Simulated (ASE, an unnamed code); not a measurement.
# Cubic perovskite-type KMgH3, displaced supercell (135 atoms): geometry optimisation, part 2 of 2

How does cubic perovskite-type KMgH3, displaced supercell (135 atoms) relax, and what do bonds, charges and levels look like afterwards?

unnamed code; Kohn-Sham DFT, PBE, PAW (set soft_2), plane waves.

The cell: 27 K, 27 Mg and 81 H. Only the Γ point is sampled, in a cell whose shortest periodic width is 12 Å.

So far. Step 3 (Cell and atoms relaxed): The relaxation changed the energy by -4.33 meV/atom, and atoms moved by 0.035 Å r.m.s., 0.082 Å at most.

## (5) Single point at the relaxed geometry

The electronic structure is read at the final geometry, in a run of its own.

File input.yaml:

```yaml
crystal:
  lattice:
    - [12.06909, -1.0e-05, 4.0e-05]
    - [-1.0e-05, 12.06908, 1.0e-05]
    - [4.0e-05, 1.0e-05, 12.07283]
  atoms:
    - { symbol: K, position: [0.00014, 0.00031, 0.99993] }
    - { symbol: Mg, position: [0.16681, 0.16696, 0.1666] }
    - { symbol: H, position: [0.16684, 0.16695, 0.99993] }
    - { symbol: H, position: [0.00013, 0.16697, 0.16659] }
    - { symbol: H, position: [0.16679, 0.0003, 0.1666] }
    - { symbol: K, position: [0.00013, 0.0003, 0.33326] }
    - { symbol: Mg, position: [0.16681, 0.16695, 0.49993] }
    - { symbol: H, position: [0.16679, 0.16694, 0.33326] }
    - { symbol: H, position: [0.00014, 0.16695, 0.49994] }
    - { symbol: H, position: [0.1668, 0.00028, 0.49994] }
    - { symbol: K, position: [0.00015, 0.00029, 0.66661] }
    - { symbol: Mg, position: [0.16682, 0.16696, 0.83326] }
    - { symbol: H, position: [0.16681, 0.16696, 0.6666] }
    - { symbol: H, position: [0.00014, 0.16695, 0.83328] }
    - { symbol: H, position: [0.16684, 0.0003, 0.83325] }
    - { symbol: K, position: [0.00013, 0.33361, 0.99992] }
    - { symbol: Mg, position: [0.16681, 0.50028, 0.16658] }
    - { symbol: H, position: [0.16681, 0.50026, 0.99992] }
    - { symbol: H, position: [0.00015, 0.50027, 0.16657] }
    - { symbol: H, position: [0.16682, 0.33361, 0.16658] }
    - { symbol: K, position: [0.00014, 0.33362, 0.33326] }
    - { symbol: Mg, position: [0.1668, 0.50028, 0.49992] }
    - { symbol: H, position: [0.16679, 0.50027, 0.33325] }
    - { symbol: H, position: [0.00014, 0.50026, 0.49995] }
    - { symbol: H, position: [0.16682, 0.3336, 0.49993] }
    - { symbol: K, position: [0.00014, 0.33363, 0.6666] }
    - { symbol: Mg, position: [0.16682, 0.50028, 0.83326] }
    - { symbol: H, position: [0.16683, 0.50028, 0.66659] }
    - { symbol: H, position: [0.00014, 0.50027, 0.83325] }
    - { symbol: H, position: [0.16683, 0.33361, 0.83325] }
    - { symbol: K, position: [0.00015, 0.66696, 0.99993] }
    - { symbol: Mg, position: [0.1668, 0.83364, 0.16659] }
    [... 97 atom lines left out ...]
    - { symbol: H, position: [0.83351, 0.66695, 0.49991] }
    - { symbol: K, position: [0.66681, 0.66696, 0.66659] }
    - { symbol: Mg, position: [0.83348, 0.83363, 0.83328] }
    - { symbol: H, position: [0.83347, 0.8336, 0.66661] }
    - { symbol: H, position: [0.6668, 0.8336, 0.83328] }
    - { symbol: H, position: [0.8335, 0.66696, 0.8333] }
kpoints:
  mp_grid: { grid: [1, 1, 1] }
hamiltonian:
  xc: pbe
scf:
  occupations: { method: fixed }
output:
  forces: true
  stress: true
  populations: true
  dos:
    method: { smearing: { sigma: 0.1 } }
    de: 0.1
    projected: { site_lists: { H: [H], K: [K], Mg: [Mg] } }
  eigenvalues: true
  write_density: true
  write_potential: true
  volumetric_format: npy
  elf: true
```

Run with:

```console
$ dft run input.yaml --threads 4 --pin off --max-ram 8192MiB --backend cpu --events-out ev --progress --plain --runs-dir out
```

Numbers of over 12 decimals in the logs are rounded to 6 here.

The program printed:

```text
[...]
Crystal: 135 atoms, lattice volume = 1758.562 Å³
Basis set: ecut = 420 eV, 34457 PW (Γ), exchange–correlation on 162×162×162 points (8 copies of the dense FFT grid, shifted against one another)
Bands: 432, of which v1, the nominal top of the filled ones, is band 297 counted from 1 (296 counted from 0)
Symmetry: 1 space group operations
[...]
k-points: 1
[...]
SCF iter   1: F=—  HF=-94783.713265 eV  |F-HF|=—  |Δ(HF+E_count)|=         —  Δρ=4.26e-4  dr2=1.94e-3  ethr=1.77e-3  ⟨swp⟩=5.0  Hψ=1448  notcnv=0  defer=127
[...]
SCF iter   7: F=-94783.697273 eV  HF=-94783.697273 eV  |F-HF|=6.81e-9  |Δ(HF+E_count)|=   2.45e-7  Δρ=9.99e-7  dr2=6.85e-9  ethr=1.68e-11  ⟨swp⟩=27.0  Hψ=4960  notcnv=0
SCF 1 converged in 7 iterations: F = -94783.697273 eV  dr2 = 6.85e-9
[...]
SCF converged after 7 iterations
Free energy (F): -94783.697273 eV
[...]
Internal energy: -94783.697273 eV  (E = F + TS)
E sigma→0 (E₀):  -94783.697273 eV
Fermi energy:    2.922196 eV
[...]
--- Forces (eV/Å), atoms counted from 1 ---
  atom   1  K     -0.00005333    -0.00027201     0.00006402
  atom   2  Mg    -0.00005896    -0.00043175    -0.00037127
  atom   3  H     -0.00036123     0.00004794    -0.00009278
  atom   4  H      0.00033199    -0.00012457    -0.00018214
  atom   5  H      0.00012873    -0.00006021    -0.00015097
  atom   6  K      0.00016619    -0.00025592     0.00019642
  atom   7  Mg    -0.00010129    -0.00026672     0.00009201
  atom   8  H      0.00032399     0.00024558     0.00014400
  atom   9  H      0.00005624     0.00011183    -0.00008254
  atom  10  H      0.00015407     0.00044423    -0.00007988
  atom  11  K     -0.00020110    -0.00000284    -0.00026444
  atom  12  Mg     0.00028667     0.00004823     0.00005447
  atom  13  H      0.00006307    -0.00017241    -0.00024707
  atom  14  H     -0.00006731     0.00013790    -0.00011187
[...]
atom 134  H      0.00016823     0.00023971    -0.00020897
  atom 135  H     -0.00010598     0.00025432    -0.00025277
  max |Σ_I F_I| component: 9.08e-5 eV/Å
--- Stress (GPa, compression-positive) ---
       -0.007082       0.000063      -0.000251
        0.000063      -0.007043      -0.000063
       -0.000251      -0.000063      -0.021819
  P = ⅓ Tr σ = -0.0120 GPa (-0.120 kbar)
--- Band table (eV) ---
[...]
--- Löwdin populations: 135 sites ---
  site symbol       q [e]
     0      K      8.3365
     1     Mg      8.5760
     2      H      1.6514
[...]
134      H      1.6515
  spilling = 0.006051 (of n_electrons = 594.000000)
```

Elapsed: 28 s, on 4 threads of Arm Neoverse V2, shared host; peak memory 2.2 GiB; 1.8 min of CPU time.

Read from the output:

```yaml
free_energy: -94783.6973 eV
free_energy_per_atom: -702.1015 eV/atom
scf_cycles: 7
pressure: -0.01198 GPa
r_m_s_force_component: 0.00024 eV/Å
longest_force: 0.00079 eV/Å
fermi_energy: 2.922 eV
spacing_of_highest_filled_and_lowest_empty_level: 3.714 eV
spilling_of_the_projection: 0.006051
```

Löwdin charges by element (they lack the spilled electrons, 0.027 e an atom on average):

```
element  coordination  atoms  mean charge (e)  spread   least    most
      H           all     81           -0.651       0  -0.651  -0.651
      K           all     27            0.663       0   0.663   0.663
     Mg           all     27             1.42       0    1.42    1.42
```

Density of states as counts of states in windows of 1 eV (from the Fermi level), total and the larger projections:

```
from (eV)  to (eV)  total   H s  Mg s   K s
      -10       -6    0.0   0.0   0.0   0.0
       -6       -5    2.0   0.8   0.5   0.7
       -5       -4   12.0   6.1   3.1   2.4
       -4       -3   34.7  21.9   8.6   3.1
       -3       -2    5.3   3.7   1.1   0.3
       -2       -1   91.9  84.2   1.8   2.5
       -1        0   12.9  12.5   0.0   0.0
        0        1    3.1   3.0   0.0   0.0
        1        3    0.0   0.0   0.0   0.0
        3        4   16.0   1.2   9.7   3.5
        4        5   24.0   1.6   2.0  10.1
```

With fixed occupations the program's Fermi level is the highest filled level; weight inside the gap is the broadening of levels at its edges.

Between -26 and -10 eV lie 162 more states.

The stored curve holds about 324 of the 594 electrons; the rest, give or take the few that broadening carries across the Fermi level, lie in deeper levels below its range.

The levels nearest the highest filled one (over half full), pooled over k-points and spins:

```
level less the highest filled one (eV)  occupation
                               -5.0e-4           2
                               -4.0e-4           2
                               -4.0e-4           2
                               -4.0e-4           2
                               -1.0e-4           2
                                     0           2
                                  3.71           0
                                  3.71           0
                                  3.71           0
                                  3.71           0
                                  3.71           0
                                  3.71           0
```

ELF in the ac plane at fractional y = 0.167, with atoms of Mg and H within 0.2 Å of it. It is the smooth field of the valence electrons, not physical close to the nuclei.

Ten even steps from '0' (0.14 × 1e-1) to '9' (9.99 × 1e-1), each cell a mean:
```
0027999971000169999830000489999500
4212555521343124555312442135554113
9950022016999710121048998301210279
9971333318999912323059999413231299
9970233217999911333059999413331299
8731111113788511111026886201110158
1114888741111137888511110268887311
0038999982000179999940000599999610
0027999971000169999830000489999500
4312555421343124555312442135554113
9950022015999710121048998301210279
9971333318999912323059999413231299
9970233217999911333059999413331299
8731111113787411111026886201110158
1114888741111137888511111268887211
0038999982000179999940000599999610
0027999971000169999830000489999510
4212555421343124555312442135554113
9950122015999710121048998301210279
9971333318999912323059999413231299
9960233217999811333059999413331299
8731011013788510111026886201110158
1114888841111137888610110268987311
0038999982000179999940000599999610
```
Columns run along a (12.1 Å), rows up along c (12.1 Å). Atoms in or near the plane, at fractional coordinates: Mg at (0.17, 0.17), H at (0.17, 0.00), H at (0.00, 0.17), Mg at (0.17, 0.50), H at (0.17, 0.33), H at (0.00, 0.50), Mg at (0.17, 0.83), H at (0.17, 0.67), H at (0.00, 0.83), Mg at (0.50, 0.17), H at (0.50, 0.00), H at (0.33, 0.17), Mg at (0.50, 0.50), H at (0.50, 0.33) and more.

Electrostatic potential energy in the ac plane at fractional y = 0.167, with atoms of Mg and H within 0.2 Å of it. With pseudopotentials it is smooth inside the atoms' cores, unlike the true potential.

Ten even steps from '0' (-60 eV) to '9' (7 eV), each cell a mean:
```
9999977999999999879999999998689999
9999999999999999999999999999999999
9999755799999998657899999986568999
4898300489847985002798559972016896
6998511589868986214899779973127998
9999877899999998878999999998788999
9999999999999999999999999999999999
9999955999999999648999999998479999
9999977999999999869999999998689999
9999999999999999999999999999999999
9999756799999998657899999987568999
4898300489847985002798559971006896
6998511589868986213899779973127998
9999878899999998878999999998789999
9999999999999999999999999999999999
9999955999999999648999999998479999
9999977999999999869999999998689999
9999999999999999999999999999999999
9999755799999998657899999986568999
4898300489847985002798559972016896
7998511589878986213899779973127998
9999877899999998878999999998788999
9999999999999999999999999999999999
9999955999999999648999999998479999
```
Columns run along a (12.1 Å; values clipped at the 3rd and 97th percentile), rows up along c (12.1 Å). Atoms in or near the plane, at fractional coordinates: Mg at (0.17, 0.17), H at (0.17, 0.00), H at (0.00, 0.17), Mg at (0.17, 0.50), H at (0.17, 0.33), H at (0.00, 0.50), Mg at (0.17, 0.83), H at (0.17, 0.67), H at (0.00, 0.83), Mg at (0.50, 0.17), H at (0.50, 0.00), H at (0.33, 0.17), Mg at (0.50, 0.50), H at (0.50, 0.33) and more.

Mean Löwdin charges: H -0.65, K +0.66, Mg +1.42 e (they miss 0.61 % of the electrons, so they add up to more than the cell's charge). The largest share in the top eV of filled states is H s (100 % of the projected weight), and in the lowest eV of empty states Mg s (61 % of the projected weight).

The surroundings of K21, picked at random, nearest first, numbered as they follow in the input and with coordinates relative to it.

```
atom      x      y      z  distance (Å)  bonds  Löwdin charge (e)
 K21   0.00   0.00   0.00          0.00     12               0.66
 H23   2.01   2.01   0.00          2.84      6              -0.65
 H98  -2.01  -2.01   0.00          2.84      6              -0.65
H113  -2.01   2.01   0.00          2.84      6              -0.65
  H8   2.01  -2.01   0.00          2.84      6              -0.65
  H4   0.00  -2.01  -2.01          2.85      6              -0.65
 H24   0.00   2.01   2.01          2.85      6              -0.65
H110  -2.01   0.00  -2.01          2.85      6              -0.65
 H19   0.00   2.01  -2.01          2.85      6              -0.65
  H9   0.00  -2.01   2.01          2.85      6              -0.65
 H25   2.01   0.00   2.01          2.85      6              -0.65
 H20   2.01   0.00  -2.01          2.85      6              -0.65
H115  -2.01   0.00   2.01          2.85      6              -0.65
```

The column of bonds counts only the pairs H-K within 3.04 Å, H-Mg within 2.24 Å; other neighbours, such as metal atoms beside each other in a compound, aren't counted, and periodic images can show an atom twice.

## (6) A changed input

A doubtful change is made on purpose, to see how the program answers.

This step: Kohn-Sham DFT, PBE, PAW (set soft_2), localised support functions (medium) (unnamed code).

File input.yaml:

```yaml
crystal:
  lattice:
    - [12.075, 0.0, 0.0]
    - [0.0, 12.075, 0.0]
    - [0.0, 0.0, 12.43725]
  atoms:
    [... the 135 atom lines of step 2 ...]
kpoints:
  mp_grid: { grid: [1, 1, 1] }
hamiltonian:
  xc: pbe
scf:
  occupations: { method: fixed }
  eigensolver: { kind: { support_functions: { accuracy: medium, radius: 2.0 } } }
  max_iter: 100
output:
  forces: true
```

The program printed:

```text
Warning: scf.eigensolver.kind.support_functions: disabling space-group detection — the functions' gradient is summed over unrotated k-points, so no spatial operation reduces the k-mesh or symmetrises the density; time reversal is kept, so that k and −k are solved as one point where they differ and the mesh holds both, and exact exchange and, on two spinor components, a DFT+U term hold to it where the run has them: [...]
settings of this run that can trade accuracy for cost: scf.eigensolver.kind.support_functions [...]
Engine: dft, aarch64-unknown-linux-gnu
Pseudopotentials: kind: paw
Pseudopotential: K, paw, valence charge 9, recommended cutoff 420 eV (normal), K.paw
Pseudopotential: Mg, paw, valence charge 10, recommended cutoff 420 eV (normal), Mg.paw
Pseudopotential: H, paw, valence charge 1, recommended cutoff 420 eV (normal), H.paw
[... 5 lines on functional and potentials left out ...]
Error: SCF: the radius of support functions is under 3.49 Å, the least for these sites at the functions' level (scf.eigensolver.kind.support_functions.accuracy). Use scf.eigensolver.kind: auto, or type scf.eigensolver.kind.support_functions.radius at least as long, [...]
```

The job ended after 1.3 s (4 threads; peak memory 0.29 GiB).

The program refuses radii under 3.49 Å for these atoms at this level.

## (7) Outcome

* energy change in the relaxation: -4.325 meV/atom
* r.m.s. displacement: 0.035 Å
* largest displacement: 0.082 Å
* free energy per atom: -702.1015 eV/atom
* density: 1.694 g/cm³
* pressure: -0.01198 GPa
* r.m.s. force component: 0.00024 eV/Å
* gap (highest filled to lowest empty level): 3.714 eV
* wall time of the 3 DFT runs: 1.8 min

In words: Relaxation lowers the energy by 4.33 meV/atom and moves atoms by 0.035 Å r.m.s.; the r.m.s. force component goes from 0.078 to 2.4e-4 eV/Å, the pressure goes from -0.94 to -0.012 GPa, and the gap from 3.53 to 3.71 eV. Displacements are taken in the final cell, so they leave out its strain. By the final cutoffs no bond was broken or made. The r.m.s. move is of the size of the random displacements put into the start (0.035 Å r.m.s. in three dimensions). The cell shrank by 3.0 % in volume. First to last step the energy falls by 0.584 eV, across changes of basis; the largest move, 0.08 Å, is that of Mg22. Judged within 0.08 Å, the space group went from P1 to Pm-3m. The H-K bonds change most in mean length: from 2.875 Å (spread 0.034) to 2.845 Å (spread 0.000). With the cutoffs above, all H atoms have 6, all K atoms have 12 and all Mg atoms have 6 bonded neighbours. Filled and empty levels are parted by 3.71 eV at Γ alone; the mesh holds the band edges only if they fold onto it, so the gap at this level can be narrower or closed, while semilocal functionals tend to narrow gaps against experiment.

[Logs are printed without paths, hosts, clocks, repeated set-up lines and the standing remarks that a program may print on its own settings, such as how far it seeks lower states.]

[Hosts, paths, dates, database ids (printed as entryN), source tags and the programs' standing remarks are cut or masked in the printed files.]
